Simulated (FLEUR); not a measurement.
# Collinear magnetic orders of TbS with FLEUR, part 2 of 3

Does TbS prefer parallel or opposed moments?

FLEUR MaX-R8.1; PBE with U = 6.7 eV, J = 0.7 eV on Tb f; all-electron FLAPW, Dirac cores, scalar-relativistic bands.

So far, largest spin moment in the muffin-tin sphere (μB): step 2 (run 1 (ferro +)) 6.02.

## 3. Start 2: antiferro q=(0,0,1/2) +-

An opposed order shows whether neighbours prefer unlike signs.

The cell is doubled to 4 atoms to hold this order. The mesh is halved along the doubled vector, so that both cells sample the same points. The k list default-1 (kpts.xml, not shown) is a Γ-centred 6×6×3 mesh.

Contents of inp.xml:

```
<?xml version="1.0" encoding="UTF-8" standalone="no"?>
<fleurInput fleurInputVersion="0.39">
   <comment>
      TbS
   </comment>
   <calculationSetup>
      <cutoffs Kmax="3.73" Gmax="11.2" GmaxXC="11.2" numbands="0"/>
      <scfLoop itmax="130" minDistance="0.0001" maxIterBroyd="15" imix="Anderson" alpha="0.05" precondParam="0.0" spinf="2.0" sdNocoIR="T"/>
      <coreElectrons ctail="T" frcor="F" kcrel="0" coretail_lmax="0"/>
      <xcFunctional name="pbe" relativisticCorrections="F"/>
      <magnetism jspins="2"/>
      <soc l_soc="F" theta="0.0" phi="0.0" spav="F"/>
      <expertModes spex="0" secvar="F"/>
      <geometryOptimization l_f="F" forcealpha="1.0" forcemix="BFGS" epsdisp="0.00001" epsforce="0.00001"/>
      <ldaU l_linMix="F" mixParam="0.05" spinf="1.0"/>
   </calculationSetup>
   <cell>
      <bzIntegration valenceElectrons="50.0" mode="hist" fermiSmearingEnergy="0.00110248">
         <kPointListSelection listName="default-1"/>
         <xi:include xmlns:xi="http://www.w3.org/2001/XInclude" href="kpts.xml"> </xi:include>
      </bzIntegration>
      <xi:include xmlns:xi="http://www.w3.org/2001/XInclude" href="sym.xml"> </xi:include>
      <bulkLattice scale="1.0">
         <bravaisMatrix>
            <row-1>    0.0000000000000000     5.2118646516467999     5.2118646516467999</row-1>
            <row-2>    5.2118646516467999     0.0000000000000000     5.2118646516467999</row-2>
            <row-3>   10.4237293032935998    10.4237293032935998     0.0000000000000000</row-3>
         </bravaisMatrix>
      </bulkLattice>
   </cell>
   <atomSpecies>
      <species name="Terbium (T6.001" element="Tb" atomicNumber="65">
         <mtSphere radius="2.8" gridPoints="925" logIncrement="0.014"/>
         <atomicCutoffs lmax="10" lnonsphr="8"/>
         <electronConfig flipSpins="F">
            <coreConfig>(1s1/2) (2s1/2) (2p1/2) (2p3/2) (3s1/2) (3p1/2) (3p3/2) (4s1/2) (3d3/2) (3d5/2) (4p1/2) (4p3/2) (4d3/2) (4d5/2)</coreConfig>
            <valenceConfig>(5s1/2) (5p1/2) (5p3/2) (6s1/2) (4f5/2) (4f7/2)</valenceConfig>
            <stateOccupation state="(4f5/2)" spinUp="3.0" spinDown="0.8571428571429"/>
            <stateOccupation state="(4f7/2)" spinUp="4.0" spinDown="1.1428571428571"/>
         </electronConfig>
         <energyParameters s="6" p="6" d="5" f="4"/>
         <ldaU l="3" U="6.7" J="0.7" l_amf="F"/>
         <lo type="SCLO" l="0" n="5" eDeriv="0"/>
         <lo type="SCLO" l="1" n="5" eDeriv="0"/>
      </species>
      <species name="Terbium (T-6.001" element="Tb" atomicNumber="65">
         <mtSphere radius="2.8" gridPoints="925" logIncrement="0.014"/>
         <atomicCutoffs lmax="10" lnonsphr="8"/>
         <electronConfig flipSpins="F">
            <coreConfig>(1s1/2) (2s1/2) (2p1/2) (2p3/2) (3s1/2) (3p1/2) (3p3/2) (4s1/2) (3d3/2) (3d5/2) (4p1/2) (4p3/2) (4d3/2) (4d5/2)</coreConfig>
            <valenceConfig>(5s1/2) (5p1/2) (5p3/2) (6s1/2) (4f5/2) (4f7/2)</valenceConfig>
            <stateOccupation state="(4f5/2)" spinUp="0.8571428571429" spinDown="3.0"/>
            <stateOccupation state="(4f7/2)" spinUp="1.1428571428571" spinDown="4.0"/>
         </electronConfig>
         <energyParameters s="6" p="6" d="5" f="4"/>
         <ldaU l="3" U="6.7" J="0.7" l_amf="F"/>
         <lo type="SCLO" l="0" n="5" eDeriv="0"/>
         <lo type="SCLO" l="1" n="5" eDeriv="0"/>
      </species>
      <species name="Sulfur (S)" element="S" atomicNumber="16">
         <mtSphere radius="2.01" gridPoints="665" logIncrement="0.017"/>
         <atomicCutoffs lmax="8" lnonsphr="6"/>
         <electronConfig flipSpins="F">
            <coreConfig>(1s1/2) (2s1/2) (2p1/2) (2p3/2)</coreConfig>
            <valenceConfig>(3s1/2) (3p1/2) (3p3/2)</valenceConfig>
            <stateOccupation state="(3p1/2)" spinUp="0.666667" spinDown="0.666667"/>
            <stateOccupation state="(3p3/2)" spinUp="1.333333" spinDown="1.333333"/>
         </electronConfig>
         <energyParameters s="3" p="3" d="3" f="4"/>
      </species>
   </atomSpecies>
   <atomGroups>
      <atomGroup species="Terbium (T6.001">
         <relPos label="                   1">.0000000000 .0000000000 .0000000000</relPos>
         <force calculate="T" relaxXYZ="TTT"/>
      </atomGroup>
      <atomGroup species="Terbium (T-6.001">
         <relPos label="                   2">.0000000000 .0000000000 1.000/2.000</relPos>
         <force calculate="T" relaxXYZ="TTT"/>
      </atomGroup>
      <atomGroup species="Sulfur (S)">
         <relPos label="                   3">1.000/2.000 1.000/2.000 1.000/4.000</relPos>
         <relPos label="                   4">1.000/2.000 1.000/2.000 -1.000/4.000</relPos>
         <force calculate="T" relaxXYZ="TTT"/>
      </atomGroup>
   </atomGroups>
   <output dos="F" band="F" slice="F">
      <bandDOS minEnergy="-.5*Htr" maxEnergy="0.5*Htr" sigma="0.015" storeEVData="T"/>
      <plotting iplot="0" polar="F">
         <plot TwoD="T" vec1="  1.0  0.0  0.0" vec2="  0.0  1.0  0.0" vec3="  0.0  0.0  1.0" zero="  0.0  0.0  0.0" file="plot"/>
      </plotting>
      <moessbauerParams electricFieldGradient="F" isomerShift="F" coreHyperfine="F" valenceHyperfine="F"/>
   </output>
</fleurInput>
```

Contents of crystal.txt:

```
TbS
&input film=F cartesian=F /
0.00000000000  2.75800000000  2.75800000000
2.75800000000  0.00000000000  2.75800000000
5.51600000000  5.51600000000  0.00000000000
1.8897261246
1.0 1.0 1.0

4
65 0.00000000000  0.00000000000  0.00000000000 : 6.001
65 0.00000000000  0.00000000000  0.50000000000 : -6.001
16 0.50000000000  0.50000000000  0.25000000000
16 0.50000000000  0.50000000000  0.75000000000

&kpt div1=6 div2=6 div3=3 gamma=T /
```

The run is started by

```bash
OMP_NUM_THREADS=1 inpgen -f crystal.txt > inpgen.log  # inp.xml is then edited as shown
OMP_NUM_THREADS=1 mpirun -n 4 fleur_MPI > fleur.log
```

Log:

```text
[banner, memory and clock lines left out]
Welcome to FLEUR        (www.flapw.de)
      MaX-Release 8.1          (www.max-centre.eu)

 ========== k-point set info ==========
 Selected k-point list: default-1
 k-point list type: mesh
 0 x 0 x 0
 Number of k points: 36

 ------------Calculation Setup---------------------------
 Number of PE/node        :            4
 Number of OMP-threads    :            1
 k-points in parallel     :            4
 pe's per k-point         :            1
 No of k-point loops      :            9
 Eigenvalue solver        :       lapack
 Number of basis functions:          542
 Approximate size of matrices (H+S) per k-point:         0.004 GB
 Iteration:     1   Distance:      39.88885666 me/bohr^3
 Iteration:     2   Distance:      35.14321723 me/bohr^3
 Iteration:     3   Distance:      34.73104656 me/bohr^3
 Iteration:     4   Distance:      27.66315456 me/bohr^3
 Iteration:     5   Distance:      15.32298199 me/bohr^3
 Iteration:     6   Distance:       6.57227063 me/bohr^3
 Iteration:     7   Distance:       3.10578459 me/bohr^3
 Iteration:     8   Distance:       0.99340450 me/bohr^3
 Iteration:     9   Distance:       1.06699884 me/bohr^3
 Iteration:    10   Distance:       0.29945741 me/bohr^3
 Iteration:    11   Distance:       0.19056880 me/bohr^3
 Iteration:    12   Distance:       0.02227157 me/bohr^3
 Iteration:    13   Distance:       0.01571935 me/bohr^3
 Iteration:    14   Distance:       0.00324792 me/bohr^3
 Iteration:    15   Distance:       0.00269660 me/bohr^3
 Iteration:    16   Distance:       0.00258308 me/bohr^3
 Iteration:    17   Distance:       0.00067466 me/bohr^3
 Iteration:    18   Distance:       0.00040814 me/bohr^3
 Iteration:    19   Distance:       0.00032571 me/bohr^3
 Iteration:    20   Distance:       0.00027883 me/bohr^3
 Iteration:    21   Distance:       0.00031487 me/bohr^3
 Iteration:    22   Distance:       0.00011429 me/bohr^3
 Iteration:    23   Distance:       0.00006637 me/bohr^3

 ********************************************************************
 Run finished successfully
 Stop message:
   all done
 ********************************************************************

--- out.xml (last complete iteration) ---
<iteration numberForCurrentRun="   23" overallNumber="   23">
         [... left out ...]
         <bandgap value="0.0000002228" units="eV"/>
         <sumValenceSingleParticleEnergies value="-6.6368727532" units="Htr"/>
         <FermiEnergy value="0.3953931689" units="Htr"/>
         <valenceDensity>
            <mtCharges spin="1">
               <mtCharge atomType="1" total="11.6512932" s="1.0765045" p="3.0164810" d="0.5561861" f="6.9946319"/>
               <mtCharge atomType="2" total="5.5571760" s="1.0669204" p="2.9950874" d="0.4120264" f="1.0756120"/>
               <mtCharge atomType="3" total="2.0133612" s="0.6805284" p="1.3040954" d="0.0274396" f="0.0010810"/>
            </mtCharges>
            <mtCharges spin="2">
               <mtCharge atomType="1" total="5.5571763" s="1.0669204" p="2.9950874" d="0.4120266" f="1.0756121"/>
               <mtCharge atomType="2" total="11.6512928" s="1.0765045" p="3.0164810" d="0.5561858" f="6.9946319"/>
               <mtCharge atomType="3" total="2.0133612" s="0.6805284" p="1.3040954" d="0.0274395" f="0.0010810"/>
            </mtCharges>
            <spinDependentCharge spin="1" total="25.0000000" interstitial="3.7648085" mtSpheres="21.2351916"/>
            <spinDependentCharge spin="2" total="25.0000000" interstitial="3.7648084" mtSpheres="21.2351915"/>
            <totalCharge value="50.0000000000"/>
         </valenceDensity>
         [... left out ...]
         <magneticMomentsInMTSpheres units="muBohr">
            <globalMagMoment atomType="1" vec="0.00000   0.00000   6.09412"/>
            <localMagMoment atomType="1" vec="0.00000   0.00000   6.09412"/>
            <globalMagMoment atomType="2" vec="0.00000   0.00000  -6.09412"/>
            <localMagMoment atomType="2" vec="0.00000   0.00000  -6.09412"/>
            <globalMagMoment atomType="3" vec="0.00000   0.00000   0.00000"/>
            <localMagMoment atomType="3" vec="0.00000   0.00000   0.00000"/>
         </magneticMomentsInMTSpheres>
         [... left out ...]
         <totalEnergy value="   -24236.8852050767" units="Htr">
            <sumOfEigenvalues value="   -14851.8489559147">
               <coreElectrons value="-14845.2120831615"/>
               <valenceElectrons value="-6.6368727532"/>
            </sumOfEigenvalues>
            <densityCoulombPotentialIntegral value="-40548.9665858845"/>
            <densityEffectivePotentialIntegral value="-41288.5886980002"/>
            <chargeDenXCDenIntegral value="-566.3555125752"/>
            <FockExchangeEnergyValence value="0.0000000000"/>
            <FockExchangeEnergyCore value="0.0000000000"/>
         [... left out ...]
            <dftUCorrection value="-1.7598718128"/>
            <tkbTimesEntropy value="0.0000931455"/>
            <freeEnergy value="-24236.8852982222"/>
            <extrapolationTo0K value="-24236.8852516495"/>
         </totalEnergy>
         [... left out ...]
         <ldaUDensityMatrixConvergence>
            <distance spin="1" distance="0.000003"/>
            <distance spin="2" distance="0.000003"/>
         </ldaUDensityMatrixConvergence>
         <densityConvergence units="me/bohr^3">
            <chargeDensity spin="1" distance="0.0000386224"/>
            <chargeDensity spin="2" distance="0.0000378347"/>
            <overallChargeDensity distance="0.0000663678"/>
            <spinDensity distance="0.0000379689"/>
         </densityConvergence>
      </iteration>
```

Elapsed: 70 s, on 4 MPI ranks of Intel Xeon Platinum 8375C at 2.90GHz (Ice Lake), shared host; peak memory 0.45 GiB; 4.6 min of CPU time.

Spin moment in the muffin-tin sphere by atom:

```tsv
atom	spin moment in the muffin-tin sphere (μB)
Tb1	6.09
Tb2	-6.09
S3	0.00
S4	0.00
```

Read from the output:

```
free energy                                                       : -659519.2472 eV
program's band gap on this mesh (in a metal only a level spacing) : 2.23e-7 eV
magnetization                                                     : 0 μB
final state                                                       : antiferromagnetic
```

It lies 18.1 meV a seeded atom under the first start, and its largest moment is 6.09 μB against 6.02 μB.

## 4. Start 3: antiferro q=(0,1/2,1/2) +-

Another pattern of signs weighs the neighbour shells otherwise.

The cell is doubled to 4 atoms to hold this order. The mesh is halved along the doubled vector, so that both cells sample the same points. The k list default-1 (kpts.xml, not shown) is a Γ-centred 6×3×6 mesh.

inp.xml: that of step 3 with these lines changed.

```diff
@@ -25,4 +25,4 @@
             <row-1>    0.0000000000000000     5.2118646516467999     5.2118646516467999</row-1>
-            <row-2>    5.2118646516467999     0.0000000000000000     5.2118646516467999</row-2>
-            <row-3>   10.4237293032935998    10.4237293032935998     0.0000000000000000</row-3>
+            <row-2>   10.4237293032935998     0.0000000000000000    10.4237293032935998</row-2>
+            <row-3>   10.4237293032935998     5.2118646516467999     5.2118646516467999</row-3>
          </bravaisMatrix>
@@ -77,3 +77,3 @@
       <atomGroup species="Terbium (T-6.001">
-         <relPos label="                   2">.0000000000 .0000000000 1.000/2.000</relPos>
+         <relPos label="                   2">.0000000000 1.000/2.000 .0000000000</relPos>
          <force calculate="T" relaxXYZ="TTT"/>
@@ -81,4 +81,7 @@
       <atomGroup species="Sulfur (S)">
-         <relPos label="                   3">1.000/2.000 1.000/2.000 1.000/4.000</relPos>
-         <relPos label="                   4">1.000/2.000 1.000/2.000 -1.000/4.000</relPos>
+         <relPos label="                   3">1.000/2.000 .0000000000 1.000/2.000</relPos>
+         <force calculate="T" relaxXYZ="TTT"/>
+      </atomGroup>
+      <atomGroup species="Sulfur (S)">
+         <relPos label="                   4">1.000/2.000 1.000/2.000 1.000/2.000</relPos>
          <force calculate="T" relaxXYZ="TTT"/>
```

Contents of crystal.txt:

```
TbS
&input film=F cartesian=F /
0.00000000000  2.75800000000  2.75800000000
5.51600000000  0.00000000000  5.51600000000
5.51600000000  2.75800000000  2.75800000000
1.8897261246
1.0 1.0 1.0

4
65 0.00000000000  0.00000000000  0.00000000000 : 6.001
65 0.00000000000  0.50000000000  0.00000000000 : -6.001
16 0.50000000000  0.00000000000  0.50000000000
16 0.50000000000  0.50000000000  0.50000000000

&kpt div1=6 div2=3 div3=6 gamma=T /
```

Log:

```text
[banner, memory and clock lines left out]
Welcome to FLEUR        (www.flapw.de)
      MaX-Release 8.1          (www.max-centre.eu)

 ========== k-point set info ==========
 Selected k-point list: default-1
 k-point list type: mesh
 0 x 0 x 0
 Number of k points: 36

 [... set-up left out ...]
 Iteration:     1   Distance:      39.71668270 me/bohr^3
 Iteration:     2   Distance:      35.11187132 me/bohr^3
 Iteration:     3   Distance:      34.69749416 me/bohr^3
 Iteration:     4   Distance:      27.71409791 me/bohr^3
 Iteration:     5   Distance:      14.55097291 me/bohr^3
[...]
[... left out ...]
            <freeEnergy value="-24236.8844196007"/>
            <extrapolationTo0K value="-24236.8843717403"/>
         </totalEnergy>
         [... left out ...]
         <ldaUDensityMatrixConvergence>
            <distance spin="1" distance="0.000001"/>
            <distance spin="2" distance="0.000001"/>
         </ldaUDensityMatrixConvergence>
         <densityConvergence units="me/bohr^3">
            <chargeDensity spin="1" distance="0.0000358109"/>
            <chargeDensity spin="2" distance="0.0000358100"/>
            <overallChargeDensity distance="0.0000245380"/>
            <spinDensity distance="0.0000672863"/>
         </densityConvergence>
      </iteration>
```

The job ended after 71 s (4 MPI ranks; peak memory 0.49 GiB).

Spin moment in the muffin-tin sphere by atom:

```tsv
atom	spin moment in the muffin-tin sphere (μB)
Tb1	6.05
Tb2	-6.05
S3	0.01
S4	-0.01
```

Read from the output:

```
free energy   : -659519.2233 eV
magnetization : 0 μB
final state   : antiferromagnetic
```

It lies 6.19 meV a seeded atom under the first start, and its largest moment is 6.05 μB against 6.02 μB.

## 5. A faulty input

A slip in the input shows what the program catches and what it lets pass.

Contents of inp.xml:

```
<?xml version="1.0" encoding="UTF-8" standalone="no"?>
<fleurInput fleurInputVersion="0.39">
   <comment>
      TbS
   </comment>
   <calculationSetup>
      <cutoffs kmax="3.73" Gmax="11.2" GmaxXC="11.2" numbands="0"/>
      <scfLoop itmax="75" minDistance="0.0001" maxIterBroyd="15" imix="Anderson" alpha="0.05" precondParam="0.0" spinf="2.0" sdNocoIR="T"/>
      <coreElectrons ctail="T" frcor="F" kcrel="0" coretail_lmax="0"/>
      <xcFunctional name="pbe" relativisticCorrections="F"/>
      <magnetism jspins="2"/>
      <soc l_soc="F" theta="0.0" phi="0.0" spav="F"/>
      <expertModes spex="0" secvar="F"/>
      <geometryOptimization l_f="F" forcealpha="1.0" forcemix="BFGS" epsdisp="0.00001" epsforce="0.00001"/>
      <ldaU l_linMix="F" mixParam="0.05" spinf="1.0"/>
   </calculationSetup>
   <cell>
      <bzIntegration valenceElectrons="25.0" mode="hist" fermiSmearingEnergy="0.00110248">
         <kPointListSelection listName="default-1"/>
         <xi:include xmlns:xi="http://www.w3.org/2001/XInclude" href="kpts.xml"> </xi:include>
      </bzIntegration>
      <xi:include xmlns:xi="http://www.w3.org/2001/XInclude" href="sym.xml"> </xi:include>
      <bulkLattice scale="1.0">
         <bravaisMatrix>
            <row-1>    0.0000000000000000     5.2118646516467999     5.2118646516467999</row-1>
            <row-2>    5.2118646516467999     0.0000000000000000     5.2118646516467999</row-2>
            <row-3>    5.2118646516467999     5.2118646516467999     0.0000000000000000</row-3>
         </bravaisMatrix>
      </bulkLattice>
   </cell>
   <atomSpecies>
      <species name="Terbium (T6.001" element="Tb" atomicNumber="65">
         <mtSphere radius="2.8" gridPoints="925" logIncrement="0.014"/>
         <atomicCutoffs lmax="10" lnonsphr="8"/>
         <electronConfig flipSpins="F">
            <coreConfig>(1s1/2) (2s1/2) (2p1/2) (2p3/2) (3s1/2) (3p1/2) (3p3/2) (4s1/2) (3d3/2) (3d5/2) (4p1/2) (4p3/2) (4d3/2) (4d5/2)</coreConfig>
            <valenceConfig>(5s1/2) (5p1/2) (5p3/2) (6s1/2) (4f5/2) (4f7/2)</valenceConfig>
            <stateOccupation state="(4f5/2)" spinUp="3.0" spinDown="0.8571428571429"/>
            <stateOccupation state="(4f7/2)" spinUp="4.0" spinDown="1.1428571428571"/>
         </electronConfig>
         <energyParameters s="6" p="6" d="5" f="4"/>
         <ldaU l="3" U="6.7" J="0.7" l_amf="F"/>
         <lo type="SCLO" l="0" n="5" eDeriv="0"/>
         <lo type="SCLO" l="1" n="5" eDeriv="0"/>
      </species>
      <species name="Sulfur (S)" element="S" atomicNumber="16">
         <mtSphere radius="2.01" gridPoints="665" logIncrement="0.017"/>
         <atomicCutoffs lmax="8" lnonsphr="6"/>
         <electronConfig flipSpins="F">
            <coreConfig>(1s1/2) (2s1/2) (2p1/2) (2p3/2)</coreConfig>
            <valenceConfig>(3s1/2) (3p1/2) (3p3/2)</valenceConfig>
            <stateOccupation state="(3p1/2)" spinUp="0.666667" spinDown="0.666667"/>
            <stateOccupation state="(3p3/2)" spinUp="1.333333" spinDown="1.333333"/>
         </electronConfig>
         <energyParameters s="3" p="3" d="3" f="4"/>
      </species>
   </atomSpecies>
   <atomGroups>
      <atomGroup species="Terbium (T6.001">
         <relPos label="                   1">.0000000000 .0000000000 .0000000000</relPos>
         <force calculate="T" relaxXYZ="TTT"/>
      </atomGroup>
      <atomGroup species="Sulfur (S)">
         <relPos label="                   2">1.000/2.000 1.000/2.000 1.000/2.000</relPos>
         <force calculate="T" relaxXYZ="TTT"/>
      </atomGroup>
   </atomGroups>
   <output dos="F" band="F" slice="F">
      <bandDOS minEnergy="-.5*Htr" maxEnergy="0.5*Htr" sigma="0.015" storeEVData="T"/>
      <plotting iplot="0" polar="F">
         <plot TwoD="T" vec1="  1.0  0.0  0.0" vec2="  0.0  1.0  0.0" vec3="  0.0  0.0  1.0" zero="  0.0  0.0  0.0" file="plot"/>
      </plotting>
      <moessbauerParams electricFieldGradient="F" isomerShift="F" coreHyperfine="F" valenceHyperfine="F"/>
   </output>
</fleurInput>
```

Contents of crystal.txt:

```
TbS
&input film=F cartesian=F /
0.00000000000  2.75800000000  2.75800000000
2.75800000000  0.00000000000  2.75800000000
2.75800000000  2.75800000000  0.00000000000
1.8897261246
1.0 1.0 1.0

2
65 0.00000000000  0.00000000000  0.00000000000 : 6.001
16 0.50000000000  0.50000000000  0.50000000000

&kpt div1=6 div2=6 div3=6 gamma=T /
```

Log:

```text
Welcome to FLEUR        (www.flapw.de)
      MaX-Release 8.1          (www.max-centre.eu)
inp.xml:7: Schemas validity error : Element 'cutoffs', attribute 'kmax': The attribute 'kmax' is not allowed.
inp.xml:7: Schemas validity error : Element 'cutoffs': The attribute 'Kmax' is required but missing.
**************FLEUR-Error*****************
Error message: XML document cannot be validated against Schema.
Error occurred in subroutine: xml%ValidateDoc
Hint: If there are no details listed above this message use 'xmllint --xinclude --schema FleurInputSchema.xsd inp.xml'.
Error from PE:0/4
*****************************************

Memory (rank 0): 0.029 GB (peak 0.028 GB)
```

It took 2.7 s on 4 MPI ranks; peak memory 0.19 GiB.

The program refused the input before any cycle.

The program's message: “XML document cannot be validated against Schema.”

The fault in the input: a misspelt attribute.

The schema is strict about names and their case: Kmax.

[end of part 2 of 3]

[Logs and program files are shortened in this print: banners, set-up blocks, solver, clock and traceback lines can be left out without a mark of their own.]

[Logs are printed without paths, hosts, clocks, repeated set-up lines and the standing remarks that a program may print on its own settings, such as how far it seeks lower states.]

[Hosts, paths, dates, database ids (printed as entryN), source tags and the programs' standing remarks are cut or masked in the printed files.]

[Where a cell is said to come from a database of computed structures, the database is the Materials Project.]
